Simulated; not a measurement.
**Al2O3 (R-3c): H_i (8-fold void), q = +1**

One charge state (+1) of a hydrogen interstitial in Al2O3 (R-3c), run in a cell of 80 host atoms with 1 H put in.

Program: an electronic-structure code. Level of theory: plane-wave PAW DFT, PBEsol; relaxation and single points of a defect supercell at fixed charge in a uniform background. Results are calculated unless marked as measured.

## (1) The starting structure

The cell holds 81 atoms: 32 Al, 48 O and 1 H. Cell: a = 10.280 Å, b = 10.280 Å, c = 10.280 Å, α = 55.3°, β = 55.3°, γ = 55.3°. It derives from Al2O3 (space group R-3c). Nearest the centre at fractional (0.495, 0.496, 0.009): H81 at 0.00 Å, Al63 at 1.93 Å, Al12 at 1.93 Å, O47 at 1.93 Å, O10 at 1.93 Å, O59 at 1.98 Å, O28 at 1.99 Å, O75 at 2.04 Å. The cell carries charge +1.

Known beforehand: the electronic dielectric constant, (3.30, 3.30, 3.26), and the static one, (9.72, 9.72, 11.81), computed on the host (DFPT, PBEsol).

The cell's shortest repeat is 9.5 Å.

## (2) Geometry, PBEsol

Each atom starts 0.08 Å or so off its site in a random direction. Forces are taken at one point at (¼, ¼, ¼). The cell holds 1 electron fewer than the neutral one, with a uniform background that keeps it neutral on the whole.

The input, qp1.relax/input.yaml:

```yaml
crystal:
  lattice:
    - [4.77386743, 2.75619364, 8.67653806]
    - [-4.77386743, 2.75619364, 8.67653806]
    - [0.0, -5.51238729, 8.67653806]
  atoms:
    - { symbol: Al, position: [0.32396044, 0.32396044, 0.32396044] }
    - { symbol: Al, position: [0.42603956, 0.42603956, 0.42603956] }
    - { symbol: Al, position: [0.07396044, 0.07396044, 0.07396044] }
    - { symbol: Al, position: [0.17603956, 0.17603956, 0.17603956] }
    - { symbol: O, position: [0.22207012, 0.02792988, 0.375] }
    - { symbol: O, position: [0.47207012, 0.125, 0.27792988] }
    - { symbol: O, position: [0.02792988, 0.375, 0.22207012] }
    - { symbol: O, position: [0.375, 0.22207012, 0.02792988] }
    - { symbol: O, position: [0.125, 0.27792988, 0.47207012] }
    - { symbol: O, position: [0.27792988, 0.47207012, 0.125] }
    - { symbol: Al, position: [0.32396044, 0.32396044, 0.82396044] }
    - { symbol: Al, position: [0.42603956, 0.42603956, 0.92603956] }
    - { symbol: Al, position: [0.07396044, 0.07396044, 0.57396044] }
    - { symbol: Al, position: [0.17603956, 0.17603956, 0.67603956] }
    - { symbol: O, position: [0.22207012, 0.02792988, 0.875] }
    - { symbol: O, position: [0.47207012, 0.125, 0.77792988] }
    - { symbol: O, position: [0.02792988, 0.375, 0.72207012] }
    - { symbol: O, position: [0.375, 0.22207012, 0.52792988] }
    - { symbol: O, position: [0.125, 0.27792988, 0.97207012] }
    - { symbol: O, position: [0.27792988, 0.47207012, 0.625] }
    - { symbol: Al, position: [0.32396044, 0.82396044, 0.32396044] }
    - { symbol: Al, position: [0.42603956, 0.92603956, 0.42603956] }
    - { symbol: Al, position: [0.07396044, 0.57396044, 0.07396044] }
    - { symbol: Al, position: [0.17603956, 0.67603956, 0.17603956] }
    - { symbol: O, position: [0.22207012, 0.52792988, 0.375] }
    - { symbol: O, position: [0.47207012, 0.625, 0.27792988] }
    - { symbol: O, position: [0.02792988, 0.875, 0.22207012] }
    - { symbol: O, position: [0.375, 0.72207012, 0.02792988] }
    - { symbol: O, position: [0.125, 0.77792988, 0.47207012] }
    - { symbol: O, position: [0.27792988, 0.97207012, 0.125] }
    - { symbol: Al, position: [0.32396044, 0.82396044, 0.82396044] }
    - { symbol: Al, position: [0.42603956, 0.92603956, 0.92603956] }
    - { symbol: Al, position: [0.07396044, 0.57396044, 0.57396044] }
    - { symbol: Al, position: [0.17603956, 0.67603956, 0.67603956] }
    - { symbol: O, position: [0.22207012, 0.52792988, 0.875] }
    - { symbol: O, position: [0.47207012, 0.625, 0.77792988] }
    - { symbol: O, position: [0.02792988, 0.875, 0.72207012] }
    - { symbol: O, position: [0.375, 0.72207012, 0.52792988] }
    - { symbol: O, position: [0.125, 0.77792988, 0.97207012] }
    - { symbol: O, position: [0.27792988, 0.97207012, 0.625] }
    - { symbol: Al, position: [0.82396044, 0.32396044, 0.32396044] }
    - { symbol: Al, position: [0.92603956, 0.42603956, 0.42603956] }
    - { symbol: Al, position: [0.57396044, 0.07396044, 0.07396044] }
    - { symbol: Al, position: [0.67603956, 0.17603956, 0.17603956] }
    - { symbol: O, position: [0.72207012, 0.02792988, 0.375] }
    - { symbol: O, position: [0.97207012, 0.125, 0.27792988] }
    - { symbol: O, position: [0.52792988, 0.375, 0.22207012] }
    - { symbol: O, position: [0.875, 0.22207012, 0.02792988] }
    - { symbol: O, position: [0.625, 0.27792988, 0.47207012] }
    - { symbol: O, position: [0.77792988, 0.47207012, 0.125] }
    - { symbol: Al, position: [0.82396044, 0.32396044, 0.82396044] }
    - { symbol: Al, position: [0.92603956, 0.42603956, 0.92603956] }
    - { symbol: Al, position: [0.57396044, 0.07396044, 0.57396044] }
    - { symbol: Al, position: [0.67603956, 0.17603956, 0.67603956] }
    - { symbol: O, position: [0.72207012, 0.02792988, 0.875] }
    - { symbol: O, position: [0.97207012, 0.125, 0.77792988] }
    - { symbol: O, position: [0.52792988, 0.375, 0.72207012] }
    - { symbol: O, position: [0.875, 0.22207012, 0.52792988] }
    - { symbol: O, position: [0.625, 0.27792988, 0.97207012] }
    - { symbol: O, position: [0.77792988, 0.47207012, 0.625] }
    - { symbol: Al, position: [0.82396044, 0.82396044, 0.32396044] }
    - { symbol: Al, position: [0.92603956, 0.92603956, 0.42603956] }
    - { symbol: Al, position: [0.57396044, 0.57396044, 0.07396044] }
    - { symbol: Al, position: [0.67603956, 0.67603956, 0.17603956] }
    - { symbol: O, position: [0.72207012, 0.52792988, 0.375] }
    - { symbol: O, position: [0.97207012, 0.625, 0.27792988] }
    - { symbol: O, position: [0.52792988, 0.875, 0.22207012] }
    - { symbol: O, position: [0.875, 0.72207012, 0.02792988] }
    - { symbol: O, position: [0.625, 0.77792988, 0.47207012] }
    - { symbol: O, position: [0.77792988, 0.97207012, 0.125] }
    - { symbol: Al, position: [0.82396044, 0.82396044, 0.82396044] }
    - { symbol: Al, position: [0.92603956, 0.92603956, 0.92603956] }
    - { symbol: Al, position: [0.57396044, 0.57396044, 0.57396044] }
    - { symbol: Al, position: [0.67603956, 0.67603956, 0.67603956] }
    - { symbol: O, position: [0.72207012, 0.52792988, 0.875] }
    - { symbol: O, position: [0.97207012, 0.625, 0.77792988] }
    - { symbol: O, position: [0.52792988, 0.875, 0.72207012] }
    - { symbol: O, position: [0.875, 0.72207012, 0.52792988] }
    - { symbol: O, position: [0.625, 0.77792988, 0.97207012] }
    - { symbol: O, position: [0.77792988, 0.97207012, 0.625] }
    - { symbol: H, position: [0.494839, 0.495925, 0.009237] }
  host:
    repeats: [2, 2, 2]
    atoms:
      - { symbol: Al, position: [0.64792089, 0.64792089, 0.64792089] }
      - { symbol: Al, position: [0.85207911, 0.85207911, 0.85207911] }
      # ... 8 more atoms of the perfect host
total_charge: 1
basis:
  ecutwfc: 420
  xc_grid: 2
hamiltonian:
  xc: pbesol
kpoints:
  mp_grid: { grid: [1, 1, 1], shift: [0.25, 0.25, 0.25] }
scf:
  occupations: { method: fixed }
  max_iter: 60
output:
  forces: true
  charged_corrections:
    epsilon: [3.3, 3.3, 3.26]
    static_epsilon: [9.72, 9.72, 11.81]
    defect_position: [0.494839, 0.495925, 0.009237]
relax:
  f_tol: 0.01
  max_steps: 80
  random_displacement: { amplitude: 0.08, seed: 4059 }
checkpoint:
  write: "../qp1.relax.run"
  compress: false
  write_wavefunctions: true
  write_every: 100000
```

Command:

```bash
$ dft run input.yaml --threads 2 --pin off --max-ram 3768MiB --backend cpu --events-out ev --progress --plain --runs-dir out
```

Numbers of over 12 decimals in the logs are rounded to 6 here.

Log:

```text
[... repeated set-up lines and file paths are left out, and long positions are rounded to six places ...]
Engine: dft, aarch64-unknown-linux-gnu
Pseudopotentials: kind: paw
Pseudopotential: Al, paw, valence charge 3, recommended cutoff 420 eV (normal), Al.paw
Pseudopotential: O, paw, valence charge 6, recommended cutoff 420 eV (normal), O.paw
Pseudopotential: H, paw, valence charge 1, recommended cutoff 420 eV (normal), H.paw
Functional definition: PBEsol
  exchange = pbesol_x
  correlation = pbesol_c
Crystal: 81 atoms, lattice volume = 684.980 Å³
Basis set: ecut = 420 eV, 13367 PW (Γ), exchange–correlation on 144×144×144 points (8 copies of the dense FFT grid, shifted against one another)
Bands: 273, of which v1, the nominal top of the filled ones, is band 192 counted from 1 (191 counted from 0)
Symmetry: 1 space group operations
k-points: 1
Non-local potential: Al, projectors of the file, l = 0: 2, l = 1: 2, l = 2: 1
Non-local potential: O, projectors of the file, l = 0: 2, l = 1: 2, l = 2: 1
Non-local potential: H, projectors of the file, l = 0: 2, l = 1: 1
PAW form: soft (Blöchl's): semilocal exchange-correlation on the pseudo side does not see the compensation charge
PAW frozen core: Al, regenerated for the run's functional, and the local potential with it (the file was generated under x = pbe(κ = 0.804, μ = 0.219515), c = pbe(β = 0.066725))
PAW frozen core: O, regenerated for the run's functional, and the local potential with it (the file was generated under x = pbe(κ = 0.804, μ = 0.219515), c = pbe(β = 0.066725))
PAW one-centre angular grid: Al, 110 points (default); XC on 64 Gauss nodes
PAW one-centre angular grid: O, 110 points (default); XC on 64 Gauss nodes
PAW one-centre angular grid: H, 110 points (default); XC on 64 Gauss nodes
Initial density: superposition of atomic densities (neutral atoms scaled as one to the charged cell's electrons: chi_scale 0, normalization atom), corrected by the library's trained network
Initial wavefunctions: pseudopotential atomic-orbital guess
Functional: x = pbesol(κ = 0.804, μ = 0.123457), c = pbesol(β = 0.046)
SCF iter   1: F=—  HF=-43848.874279 eV  |F-HF|=—  |Δ(HF+E_count)|=         —  Δρ=1.47e-2  dr2=2.02e0  ethr=1.77e-3  ⟨swp⟩=5.0  Hψ=870  notcnv=0  defer=79
preconditioner: auto → Resta (q_TF=auto, 2.477 Å⁻¹)  ε∞=3.6  [insulator: Δε(μ)=3.386 eV  Ē_g=17.337 eV  n_scr=174 (ndim 8)  ℏωp=27.8 eV  f_vac=0.000  ε∞_Penn≈3.6]
SCF iter   2: F=—  HF=-43848.305971 eV  |F-HF|=—  |Δ(HF+E_count)|=   5.68e-1  Δρ=5.58e-3  dr2=3.37e-1  ethr=5.25e-4  ⟨swp⟩=3.0  Hψ=428  notcnv=0  defer=79
SCF iter   3: F=—  HF=-43848.200635 eV  |F-HF|=—  |Δ(HF+E_count)|=   1.05e-1  Δρ=1.87e-3  dr2=2.79e-2  ethr=8.77e-5  ⟨swp⟩=3.0  Hψ=344  notcnv=0  defer=79
SCF iter   4: F=—  HF=-43848.192306 eV  |F-HF|=—  |Δ(HF+E_count)|=   8.33e-3  Δρ=8.15e-4  dr2=3.47e-3  ethr=7.28e-6  ⟨swp⟩=3.0  Hψ=428  notcnv=0  defer=79
SCF iter   5: F=—  HF=-43848.191523 eV  |F-HF|=—  |Δ(HF+E_count)|=   7.83e-4  Δρ=4.24e-4  dr2=9.80e-4  ethr=9.03e-7  ⟨swp⟩=2.0  Hψ=389  notcnv=0  defer=79
SCF iter   6: F=—  HF=-43848.191765 eV  |F-HF|=—  |Δ(HF+E_count)|=   2.42e-4  Δρ=8.37e-5  dr2=2.91e-5  ethr=2.55e-7  ⟨swp⟩=2.0  Hψ=389  notcnv=0  defer=79
SCF iter   7: F=—  HF=-43848.191768 eV  |F-HF|=—  |Δ(HF+E_count)|=   3.12e-6  Δρ=4.05e-5  dr2=8.45e-6  ethr=7.59e-9  ⟨swp⟩=2.0  Hψ=384  notcnv=0  defer=79
SCF iter   8: F=-43848.191767 eV  HF=-43848.191767 eV  |F-HF|=1.20e-8  |Δ(HF+E_count)|=   1.48e-6  Δρ=8.34e-6  dr2=3.75e-7  ethr=6.51e-10  ⟨swp⟩=4.0  Hψ=800  notcnv=0
SCF 1 converged in 8 iterations: F = -43848.191767 eV  dr2 = 3.75e-7
  greatest PAW one-centre occupation: 0.862 electrons in one spin orbital (limit 2), on the O atom at site 46 (counted from 0), in its partial waves of l = 0
relax step   1: F+E_penalty+E_count = -43848.19176666 eV  Δ(F+E_penalty+E_count) = +0.000e0 eV  max|allowed force component| = 3.828e0 eV/Å  Δτ_max = 0.0000 Å  (8 SCF iters, dr2 threshold 2.50e-6 eV, accepted)
[... the SCF cycles and remarks between the steps are left out from here to the last step ...]
relax step   2: F+E_penalty+E_count = -43851.51064265 eV  Δ(F+E_penalty+E_count) = -3.319e0 eV  max|allowed force component| = 2.163e0 eV/Å  Δτ_max = 0.1654 Å  (6 SCF iters, dr2 threshold 1.00e-4 eV, accepted)
relax step   3: F+E_penalty+E_count = -43853.37278392 eV  Δ(F+E_penalty+E_count) = -1.862e0 eV  max|allowed force component| = 1.723e0 eV/Å  Δτ_max = 0.1952 Å  (6 SCF iters, dr2 threshold 1.00e-4 eV, accepted)
relax step   4: F+E_penalty+E_count = -43854.19093485 eV  Δ(F+E_penalty+E_count) = -8.182e-1 eV  max|allowed force component| = 1.718e0 eV/Å  Δτ_max = 0.1953 Å  (5 SCF iters, dr2 threshold 1.00e-4 eV, accepted)
relax step   5: F+E_penalty+E_count = -43854.51791522 eV  Δ(F+E_penalty+E_count) = -3.270e-1 eV  max|allowed force component| = 1.859e0 eV/Å  Δτ_max = 0.1269 Å  (5 SCF iters, dr2 threshold 1.00e-4 eV, accepted)
relax step   6: F+E_penalty+E_count = -43855.03919514 eV  Δ(F+E_penalty+E_count) = -5.213e-1 eV  max|allowed force component| = 7.465e-1 eV/Å  Δτ_max = 0.1951 Å  (5 SCF iters, dr2 threshold 1.00e-4 eV, accepted)
relax step   7: F+E_penalty+E_count = -43855.01365934 eV  Δ(F+E_penalty+E_count) = +2.554e-2 eV  max|allowed force component| = 3.818e0 eV/Å  Δτ_max = 0.1999 Å  (5 SCF iters, dr2 threshold 8.99e-5 eV, rejected (line search))
relax step   8: F+E_penalty+E_count = -43855.21903526 eV  Δ(F+E_penalty+E_count) = -1.798e-1 eV  max|allowed force component| = 8.491e-1 eV/Å  Δτ_max = 0.0967 Å  (8 SCF iters, accepted)
relax step   9: F+E_penalty+E_count = -43855.27063295 eV  Δ(F+E_penalty+E_count) = -5.160e-2 eV  max|allowed force component| = 1.531e-1 eV/Å  Δτ_max = 0.1000 Å  (5 SCF iters, dr2 threshold 1.00e-4 eV, accepted)
relax step  10: F+E_penalty+E_count = -43855.27179100 eV  Δ(F+E_penalty+E_count) = -1.158e-3 eV  max|allowed force component| = 5.727e-2 eV/Å  Δτ_max = 0.0221 Å  (5 SCF iters, dr2 threshold 1.46e-6 eV, accepted)
relax step  11: F+E_penalty+E_count = -43855.27263992 eV  Δ(F+E_penalty+E_count) = -8.489e-4 eV  max|allowed force component| = 9.878e-3 eV/Å  Δτ_max = 0.0051 Å  (5 SCF iters, dr2 threshold 2.05e-7 eV, accepted)
iter 1 solved again at ethr=1.67e-11 eV; its pass at ethr=3.10e-3 eV (dr2=6.42e-8 eV) is discarded
SCF iter   1: F=—  HF=-43855.272605 eV  |F-HF|=—  |Δ(HF+E_count)|=         —  Δρ=3.20e-6  dr2=6.43e-8  ethr=1.67e-11  ⟨swp⟩=1.0  Hψ=621  notcnv=0  defer=77
SCF iter   2: F=-43855.272640 eV  HF=-43855.272640 eV  |F-HF|=2.96e-9  |Δ(HF+E_count)|=   3.49e-5  Δρ=1.53e-6  dr2=1.70e-8  ethr=1.67e-11  ⟨swp⟩=4.0  Hψ=675  notcnv=0
SCF 12 converged in 2 iterations: F = -43855.272640 eV  dr2 = 1.70e-8
relax step  12: F+E_penalty+E_count = -43855.27263994 eV  Δ(F+E_penalty+E_count) = -2.080e-8 eV  max|allowed force component| = 9.890e-3 eV/Å  Δτ_max = 0.0000 Å  (2 SCF iters, accepted)
NSCF: frozen V_eff on 1 k-points
the band table was solved once a step of the walk had ended and its energy, with any forces and stress, was formed, with the checks that follow a solve (1416 applications of the Hamiltonian). They found nothing against the state; [...]
SCF converged after 2 iterations
Free energy (F): -43855.272640 eV
Harris-Foulkes:  -43855.272640 eV  (|F-HF|=2.96e-9)
Internal energy: -43855.272640 eV  (E = F + TS)
E sigma→0 (E₀):  -43855.272640 eV
Fermi energy:    7.528221 eV
--- Per-component energies (eV) ---
  E_band       = 461.107921
  E_kinetic    = 9428.397081
  E_local      = -15839.833474  (includes V_loc(G=0)·N_el)
  E_nonlocal   = 2611.724975
  E_hartree    = 5833.149955
  E_xc         = -4846.727469
  E_vxc        = -5540.972622  (∫ρ·V_xc dr)
  E_paw        = -21894.349932  (= ΣΔE_a)
  E_vpaw       = -1864.626870  (= ΣTr[D̂ρ^β])
  E_aug_tail   = 0.120023  (compensation charges beyond the density's cutoff)
  E_ewald      = -19150.060067
  E_core_change = 2.306268  (= ΣΔE_core)
  E_smearing   = -0.000000  (= −TS)
  E_closure    = -0.000000  (closes the sum)
  E_deformation_potential = 18.625975  (in the stress; not in F)
  Σ components = -43855.272640   (vs F -43855.272640, Δ=0.00e0)
--- Forces (eV/Å), atoms counted from 1 ---
  atom   1  Al    -0.00259286    -0.00090628    -0.00060525
  atom   2  Al    -0.00385897    -0.00017035     0.00919714
  [... 7 atoms left out ...]
  atom  10  O     -0.00341473     0.00346738    -0.00132674
  [... 1 atom left out ...]
  atom  12  Al     0.00278021    -0.00233866    -0.00481057
  [... 15 atoms left out ...]
  atom  28  O     -0.00050305     0.00325713    -0.00014002
  [... 7 atoms left out ...]
  atom  36  O     -0.00162554     0.00028120     0.00391328
  [... 10 atoms left out ...]
  atom  47  O      0.00658076     0.00757977     0.00005234
  [... 11 atoms left out ...]
  atom  59  O      0.00419598     0.00053422     0.00437429
  [... 3 atoms left out ...]
  atom  63  Al     0.00184991    -0.00989054     0.00494479
  [... 11 atoms left out ...]
  atom  75  O     -0.00199260     0.00165299     0.00086099
  [... 5 atoms left out ...]
  atom  81  H     -0.00112864    -0.00270515    -0.00572618
  max |Σ_I F_I| component: 6.63e-6 eV/Å
--- Charged-cell corrections in eV (Makov–Payne, q = +1.000 e, ε = [9.720, 9.720, 11.810]) ---
  F (periodic)     = -43855.272640  (uncorrected; the corrections below are reported, never added to it)
  E_corr1          = +0.227441  (monopole, q²α_M/2ε̄L, of the cell on which ε is isotropic)
  F Makov-Payne    = -43855.045199  (F + E_corr1; no measured alignment; for a localised charge, not one spread in a band: unchecked)
  no potential alignment in this run, which stands beside a crystal: run the host's input off dft write-host-input, and read the two finished runs by dft place-levels (neither reads a slab, a wire or a sheet, whose cell leaves a vacuum)
--- Band table (eV) ---
  k-point 0: bands = ["-12.2529", "-11.3541", "-10.9003", "-10.5420", [... 265 left out ...] "20.6180", "20.6376", "20.6878", "20.7157"]
--- Relaxed structure (12 steps of the walk, 11 accepted, 0 SCFs on fresh bases) ---
  F+E_penalty+E_count = -43855.27263994 eV   max|allowed force component| = 9.890e-3 eV/Å
  atoms:
    - { symbol: Al, position: [0.311012, 0.315640, 0.337339] }
    - { symbol: Al, position: [0.419446, 0.432817, 0.429522] }
    [... 7 atoms left out ...]
    - { symbol: O, position: [0.289036, 0.468005, 0.125447] }
    [... 1 atom left out ...]
    - { symbol: Al, position: [0.426462, 0.425906, 0.920529] }
    [... 15 atoms left out ...]
    - { symbol: O, position: [0.377672, 0.722044, 0.027041] }
    [... 7 atoms left out ...]
    - { symbol: O, position: [0.471842, 0.625418, 0.777288] }
    [... 10 atoms left out ...]
    - { symbol: O, position: [0.533631, 0.383511, 0.199217] }
    [... 11 atoms left out ...]
    - { symbol: O, position: [0.625083, 0.278679, 0.969898] }
    [... 3 atoms left out ...]
    - { symbol: Al, position: [0.582103, 0.589525, 0.064177] }
    [... 11 atoms left out ...]
    - { symbol: O, position: [0.722540, 0.531569, 0.872580] }
    [... 5 atoms left out ...]
    - { symbol: H, position: [0.468855, 0.433278, 0.124539] }
```

Run time: 2.4 min. Hardware: 2 threads of Arm Neoverse V2, shared host; peak memory 1.4 GiB; 4.7 min of CPU time.

Step by step:

```csv
step,energy less that of the first step (eV),largest force component (eV/Å)
1,0.0000,3.8276
2,-3.3189,2.1631
3,-5.1810,1.7229
4,-5.9992,1.7175
5,-6.3261,1.8591
6,-6.8474,0.7465
7,-6.8219,3.8181
8,-7.0273,0.8491
9,-7.0789,0.1531
10,-7.0800,0.0573
11,-7.0809,0.0099
12,-7.0809,0.0099
```

Relaxation step 7 was tried and not accepted.

The atoms that moved most (Å, from the sites as typed, ahead of the random displacement, the mean shift of all atoms taken out):

```csv
atom,dx,dy,dz,length
H81,0.182,-0.882,0.231,0.930
O47,-0.006,0.163,-0.076,0.180
Al63,-0.028,0.117,0.120,0.170
Al1,-0.015,-0.134,-0.069,0.152
Al44,0.086,0.021,-0.054,0.104
O10,0.080,0.015,0.064,0.104
O49,-0.030,0.048,-0.054,0.078
Al2,-0.056,-0.021,0.031,0.068
```

The largest force component ends at 0.0099 eV/Å, within the tolerance of 0.01 eV/Å. The energy fell by 7.08 eV, counted from the randomly displaced start.

Neighbours of H81 at the end:

| atom | distance (Å) |
| --- | --- |
| O47 | 1.021 |
| O10 | 1.667 |
| Al1 | 2.017 |
| Al63 | 2.119 |
| O59 | 2.168 |
| O28 | 2.284 |
| Al44 | 2.330 |
| Al12 | 2.419 |

Among the atoms that came to bonding distance: O47–H81 1.02 Å (from 1.93).

[end of part 1 of 2]

[Logs are printed without paths, hosts, clocks, repeated set-up lines and the standing remarks that a program may print on its own settings, such as how far it seeks lower states.]

[Hosts, paths, dates, database ids (printed as entryN), source tags and the programs' standing remarks are cut or masked in the printed files.]

[A defect's name tells the site on which it was built; relaxed atoms can leave that site.]

[For some hosts the program warned that the k-mesh of the response run may be too coarse for force constants and the static dielectric constant; such warnings are not shown here.]
